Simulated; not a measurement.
# CrAgO2: which magnetic order is lowest, part 2 of 2

Aim: find out whether CrAgO2 carries moments, and which collinear order costs least.

Plane-wave spin-polarised DFT; first run at LDA with U = 3.5 eV on Cr d; each input names its own settings.

So far, largest site moment (μB): step 2 (run 1 (ferro +)) 2.49; step 3 (start 2: antiferro q=(0,1/2,1/2) +−) 2.46; step 4 (start 3: antiferro q=(1/2,1/2,1/2) +−) 2.49.

In doubt: couplings from runs with rigid moments are approximate, which bears on exchange couplings and what follows from them.

### 5. Run 4 (antiferro q=(0,0,1/2) +−)

Level of this step: LDA with U = 3.5 eV on Cr d; plane-wave spin-polarised DFT, collinear, default PAW files, self-consistent single point.

A self-consistent run from these starting moments shows which magnetic state they lead to.

The shells start from the occupation matrices of the lowest run so far, in the hope that the orders share one orbital state.

The cell is doubled to 8 atoms to hold this order.

This run holds the same structure in another cell (a 12.812 → 6.406 Å, b 12.460 → 6.406 Å, c 12.460 → 12.812 Å, α 13.8 → 26.9°, β 13.5 → 26.9°, γ 13.5 → 26.9°).

input.yaml

```yaml
crystal:
  lattice:
    - [1.4925, 0.8616952768, 6.17]
    - [-1.4925, 0.8616952768, 6.17]
    - [0.0, -3.446781107, 12.34]
  atoms:
    - { symbol: Cr, position: [0.5, 0.5, 0.25], spin: 3.0 }
    - { symbol: Cr, position: [0.5, 0.5, 0.75], spin: -3.0 }
    - { symbol: Ag, position: [0.0, 0.0, 0.0] }
    - { symbol: Ag, position: [0.0, 0.0, 0.5] }
    - { symbol: O, position: [0.1119, 0.1119, 0.05595] }
    - { symbol: O, position: [0.1119, 0.1119, 0.55595] }
    - { symbol: O, position: [0.8881, 0.8881, 0.44405] }
    - { symbol: O, position: [0.8881, 0.8881, 0.94405] }
magnetization:
  spin_polarized: true
kpoints:
  mp_grid: { grid: [10, 10, 5] }
hamiltonian:
  xc: lda
  hubbard:
    occupation_matrices:
      a0_more:
        matrix:
          - [0.9834, 0.0, 0.0, 0.0, 0.0]
          - [0.0, 0.5855, 0.0, 0.0, -0.3058]
          - [0.0, 0.0, 0.5855, -0.3058, 0.0]
          - [0.0, 0.0, -0.3058, 0.7516, 0.0]
          - [0.0, -0.3058, 0.0, 0.0, 0.7516]
      a0_less:
        matrix:
          - [0.0723, 0.0, 0.0, 0.0, 0.0]
          - [0.0, 0.1708, 0.0, 0.0, 0.0703]
          - [0.0, 0.0, 0.1708, 0.0703, 0.0]
          - [0.0, 0.0, 0.0703, 0.1466, 0.0]
          - [0.0, 0.0703, 0.0, 0.0, 0.1466]
    sites:
      - { site: 0, l: d, u_eff: 3.5, starting_ns: [{ spin: up, occupation_matrix: a0_more }, { spin: down, occupation_matrix: a0_less }] }
      - { site: 1, l: d, u_eff: 3.5, starting_ns: [{ spin: up, occupation_matrix: a0_less }, { spin: down, occupation_matrix: a0_more }] }
scf:
  occupations: { method: fermi_dirac, width: 0.02 }
  lower_state_search: "off"
checkpoint:
  write: ground.run
  compress: false
  write_wavefunctions: false
  write_every: 100000
```

Command:

```console
dft run input.yaml --threads 2 --pin off --max-ram 5120MiB --backend cpu --events-out ev --progress --plain --runs-dir out
```

Numbers of over 12 decimals in the logs are rounded to 6 here.

What it wrote:

```text
[...]
Crystal: 8 atoms, lattice volume = 95.221 Å³
Basis set: ecut = 420 eV, 1851 PW (Γ), FFT grids on a1−a2, a2, −a1−a2+a3
Bands: 58, of which v1, the nominal top of the filled ones, is band 45 counted from 1 (44 counted from 0)
Symmetry: 4 space group operations
[...]
k-points: 141 of 500
[...]
Starting moments: Σ|m| = 6 μB on 2 of 8 sites
[...]
Free energy (F): -23779.470528 eV
[...]
Internal energy: -23779.470528 eV  (E = F + TS)
E sigma→0 (E₀):  -23779.470528 eV
Fermi energy:    12.647871 eV
[...]
--- Specified on-site occupations, and those of the state reported ---
  electrons in the specified blocks: 8.7294 specified, 8.7259 found
[...]
Occupation matrices written to <dir>
[key lines of the parts left out:]
SCF converged after 13 iterations
Magnetization: 0.0000 μB (45.0000 up, 45.0000 down)
```

The job ended after 31 s (2 threads of Arm Neoverse V1, shared host; peak memory 1.3 GiB; 62 s of CPU time).

The run ends antiferromagnetic, with moments up to 2.46 μB, 2.16 meV an atom above the first run in free energy.

### 6. Run 5 (ferro +)

An open shell under U can end in several orbital states, so this order is run again from the occupation matrices of the lowest run so far.

input.yaml

```yaml
crystal:
  lattice:
    - [1.4925, 0.8616952768, 6.17]
    - [-1.4925, 0.8616952768, 6.17]
    - [0.0, -1.7233905535, 6.17]
  atoms:
    - { symbol: Cr, position: [0.5, 0.5, 0.5], spin: 3.0 }
    - { symbol: Ag, position: [0.0, 0.0, 0.0] }
    - { symbol: O, position: [0.1119, 0.1119, 0.1119] }
    - { symbol: O, position: [0.8881, 0.8881, 0.8881] }
magnetization:
  spin_polarized: true
kpoints:
  mp_grid: { grid: [10, 10, 10] }
hamiltonian:
  xc: lda
  hubbard:
    occupation_matrices:
      a0_more:
        matrix:
          - [0.9834, 0.0, 0.0, 0.0, 0.0]
          - [0.0, 0.5855, 0.0, 0.0, -0.3058]
          - [0.0, 0.0, 0.5855, -0.3058, 0.0]
          - [0.0, 0.0, -0.3058, 0.7516, 0.0]
          - [0.0, -0.3058, 0.0, 0.0, 0.7516]
      a0_less:
        matrix:
          - [0.0723, 0.0, 0.0, 0.0, 0.0]
          - [0.0, 0.1708, 0.0, 0.0, 0.0703]
          - [0.0, 0.0, 0.1708, 0.0703, 0.0]
          - [0.0, 0.0, 0.0703, 0.1466, 0.0]
          - [0.0, 0.0703, 0.0, 0.0, 0.1466]
    sites:
      - { site: 0, l: d, u_eff: 3.5, starting_ns: [{ spin: up, occupation_matrix: a0_more }, { spin: down, occupation_matrix: a0_less }] }
scf:
  occupations: { method: fermi_dirac, width: 0.02 }
  lower_state_search: "off"
checkpoint:
  write: ground.run
  compress: false
  write_wavefunctions: false
  write_every: 100000
```

What it wrote:

```text
[...]
Crystal: 4 atoms, lattice volume = 47.611 Å³
Basis set: ecut = 420 eV, 915 PW (Γ), FFT grids on a1−a3, a2−a3, a3
Bands: 29, of which v1, the nominal top of the filled ones, is band 23 counted from 1 (22 counted from 0)
Symmetry: 12 space group operations
[...]
k-points: 116 of 1000
[...]
Starting moments: Σ|m| = 3 μB on 1 of 4 sites
[...]
Free energy (F): -11889.743907 eV
[...]
Internal energy: -11889.743907 eV  (E = F + TS)
E sigma→0 (E₀):  -11889.743907 eV
Fermi energy:    12.647806 eV
[...]
--- Specified on-site occupations, and those of the state reported ---
  electrons in the specified blocks: 4.3647 specified, 4.3648 found
[...]
Occupation matrices written to <dir>
[key lines of the parts left out:]
SCF converged after 13 iterations
Magnetization: 3.0000 μB (24.0000 up, 21.0000 down)
```

It took 13 s on 2 threads; peak memory 0.54 GiB.

The run ends ferromagnetic, with moments up to 2.49 μB.

It ends on the same state as the earlier run of this order.

### 7. Run 6 (antiferro q=(0,1/2,1/2) +−)

An open shell under U can end in several orbital states, so this order is run again from the occupation matrices of the lowest run so far.

Changes to input.yaml since step 6:

```diff
@@ -3,9 +3,13 @@
     - [1.4925, 0.8616952768, 6.17]
-    - [-1.4925, 0.8616952768, 6.17]
-    - [0.0, -1.7233905535, 6.17]
+    - [-2.985, 1.7233905536, 12.34]
+    - [-1.4925, -0.8616952767, 12.34]
   atoms:
-    - { symbol: Cr, position: [0.5, 0.5, 0.5], spin: 3.0 }
+    - { symbol: Cr, position: [0.5, 0.0, 0.5], spin: 3.0 }
+    - { symbol: Cr, position: [0.5, 0.5, 0.5], spin: -3.0 }
     - { symbol: Ag, position: [0.0, 0.0, 0.0] }
-    - { symbol: O, position: [0.1119, 0.1119, 0.1119] }
-    - { symbol: O, position: [0.8881, 0.8881, 0.8881] }
+    - { symbol: Ag, position: [0.0, 0.5, 0.0] }
+    - { symbol: O, position: [0.1119, 0.0, 0.1119] }
+    - { symbol: O, position: [0.1119, 0.5, 0.1119] }
+    - { symbol: O, position: [0.8881, 0.0, 0.8881] }
+    - { symbol: O, position: [0.8881, 0.5, 0.8881] }
 magnetization:
@@ -13,3 +17,3 @@
 kpoints:
-  mp_grid: { grid: [10, 10, 10] }
+  mp_grid: { grid: [10, 5, 10] }
 hamiltonian:
@@ -34,2 +38,3 @@
       - { site: 0, l: d, u_eff: 3.5, starting_ns: [{ spin: up, occupation_matrix: a0_more }, { spin: down, occupation_matrix: a0_less }] }
+      - { site: 1, l: d, u_eff: 3.5, starting_ns: [{ spin: up, occupation_matrix: a0_less }, { spin: down, occupation_matrix: a0_more }] }
 scf:
```

What it wrote:

```text
[...]
Crystal: 8 atoms, lattice volume = 95.221 Å³
Basis set: ecut = 420 eV, 1859 PW (Γ), FFT grids on a1, a2−a3, −2a1+a3
Bands: 58, of which v1, the nominal top of the filled ones, is band 45 counted from 1 (44 counted from 0)
Symmetry: 4 space group operations
[...]
k-points: 156 of 500
[...]
Starting moments: Σ|m| = 6 μB on 2 of 8 sites
[...]
Free energy (F): -23779.470945 eV
[...]
Internal energy: -23779.470945 eV  (E = F + TS)
E sigma→0 (E₀):  -23779.470945 eV
Fermi energy:    12.671665 eV
[...]
--- Specified on-site occupations, and those of the state reported ---
  electrons in the specified blocks: 8.7294 specified, 8.7259 found
[...]
Occupation matrices written to <dir>
[key lines of the parts left out:]
SCF converged after 13 iterations
Magnetization: 0.0000 μB (45.0000 up, 45.0000 down)
```

Elapsed: 36 s, on 2 threads; peak memory 1.4 GiB; 72 s of CPU time.

The run ends antiferromagnetic, with moments up to 2.46 μB, 2.11 meV an atom above the first run in free energy.

It ends on the same state as the earlier run of this order.

### 8. The states side by side

Lowest of the starts tried; no proof of the ground state. Ranking, by row:

| typed order | final state | order kept | energy over the lowest (meV an atom) | energy (meV a magnetic atom) | largest moment (μB) | net moment (μB a cell) | atoms |
| --- | --- | --- | --- | --- | --- | --- | --- |
| antiferro q=(1/2,1/2,1/2) +- | antiferromagnetic | yes | 0 | 0 | 2.488 | 0 | 8 |
| ferro + | ferromagnetic | yes | 0.946 | 3.783 | 2.49 | 3 | 4 |
| antiferro q=(0,1/2,1/2) +- | antiferromagnetic | yes | 3.054 | 12.22 | 2.456 | 0 | 8 |
| antiferro q=(0,0,1/2) +- | antiferromagnetic | yes | 3.107 | 12.43 | 2.457 | 0 | 8 |

### 9. Check by the couplings

Couplings from a run on the lowest state (rigid moments), the nearest shells, then any above a tenth of the largest J:

| pair | distance (Å) | mean J (meV) | range within the shell (meV) |
| --- | --- | --- | --- |
| Cr–Cr | 2.98 | 1.38 | 0 |
| Cr–Cr | 5.17 | 0.105 | 0 |
| Cr–Cr | 5.97 | -0.235 | 0 |
| Cr–Cr | 6.41 | -0.136 | 0 |
| Cr–Cr | 7.07 | -0.0613 | 0 |
| Cr–Cr | 7.67 | -0.0527 | 0 |
| Cr–Cr | 7.90 | -0.00333 | 0 |
| Cr–Cr | 8.76 | 0.00883 | 0 |

With E = −Σ J e·e over ordered pairs, summed pair by pair out to 11.41 Å, the orders cost (meV a magnetic atom):

| typed order | self-consistent | from the couplings |
| --- | --- | --- |
| antiferro q=(1/2,1/2,1/2) +- | 0.0 | 0.0 |
| ferro + | 3.8 | 3.6 |
| antiferro q=(0,1/2,1/2) +- | 12.2 | 13.6 |
| antiferro q=(0,0,1/2) +- | 12.4 | 13.8 |

### 10. Results

| Property | Result |
| --- | --- |
| lowest state found | antiferromagnetic (typed antiferro q=(1/2,1/2,1/2) +−) |
| largest site moment in that state | 2.49 μB |
| net moment a cell in that state | 0 μB |
| next state | ferromagnetic, 3.78 meV a magnetic atom higher |

**Reading.** Of the runs that finished, the antiferromagnetic state from the start «antiferro q=(1/2,1/2,1/2) +−» lies lowest, with moments up to 2.49 μB, 3.8 meV a magnetic atom below the next, a ferromagnetic state. The moments on Cr change by no more than 2 % between the orders, so they keep their size. The couplings rank the orders as the self-consistent runs do; the largest miss is 1.42 meV, on an order at 12.2 meV.

**Limits.** Only 4 distinct end states were reached, which is no proof of the ground state: further patterns and wavevectors are not in the ranking. The cell is a database entry; whether it is the phase that this substance takes at low temperature was not checked, so the results belong to this structure alone. The program's own search for lower states was off in the run that this rests on.

[Logs and program files are shortened in this print: banners, set-up blocks, solver, clock and traceback lines can be left out without a mark of their own.]

[Logs are printed without paths, hosts, clocks, repeated set-up lines and the standing remarks that a program may print on its own settings, such as how far it seeks lower states.]

[Hosts, paths, dates, database ids (printed as entryN), source tags and the programs' standing remarks are cut or masked in the printed files.]

[Where a cell is said to come from a database of computed structures, the database is the Materials Project.]
